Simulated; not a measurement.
### The energy per atom of Li5In4 (P-3m1)

It takes space group P-3m1 (No. 164, trigonal). Conventional cell: a = 4.761 Å, b = 4.761 Å, c = 8.847 Å, α = 90.00°, β = 90.00°, γ = 120.00°. Nearest to Li lie 4 In at 2.86 to 2.90 Å and 4 Li at 2.94 to 2.95 Å. Nearest to Li lie 2 In at 2.94 Å and 6 Li at 2.95 Å. Nearest to Li lie 4 Li at 2.87 to 2.94 Å and 4 In at 2.95 to 3.01 Å. In has 4 Li at 2.94 to 2.95 Å and 4 In at 2.96 to 2.97 Å nearest. In has 5 Li at 2.86 to 3.01 Å and 3 In at 2.96 Å nearest. Farther neighbours are not listed.

```xyz
9
Lattice="4.7615 0.0000 0.0000 -2.3807 4.1236 0.0000 0.0000 0.0000 8.8475" Properties=species:S:1:pos:R:3 pbc="T T T"
Li    2.3807    1.3745    3.3603
Li    0.0000    2.7490    5.4872
Li    0.0000    0.0000    4.4237
Li    2.3807    1.3745    0.4194
Li    0.0000    2.7490    8.4281
In    0.0000    0.0000    7.3647
In    0.0000    0.0000    1.4828
In    2.3807    1.3745    6.2619
In    0.0000    2.7490    2.5856
```

```yaml
method: plane-wave PAW DFT, r2SCAN; relaxation of a reference phase for chemical potentials; PAW set soft_1
program: unnamed code
settings: cutoff 500 eV, 9×9×5 k-mesh, smearing width 0.05 eV, PAW set soft 1
cost: 1 run, 25 s in all on 4 threads of Intel Xeon Platinum 8488C (Sapphire Rapids), shared host (the runs of this entry)
formation_energy_from_li_bcc_and_in_body_centred_tetragonal: -0.375 eV/atom
volume_per_atom_start_and_end: 19.17 and 19.30 Å³
cell_vectors_at_the_end_lengths: 4.761, 4.761, 8.847 Å
```

The cell grew by 0.7 % in volume. From the first step to the last the energy fell by 0.002 eV, across changes of basis, and the largest move was 0.015 Å (In8 and 1 other atom alike).

[Logs are printed without paths, hosts, clocks, repeated set-up lines and the standing remarks that a program may print on its own settings, such as how far it seeks lower states.]

[Hosts, paths, dates, database ids (printed as entryN), source tags and the programs' standing remarks are cut or masked in the printed files.]
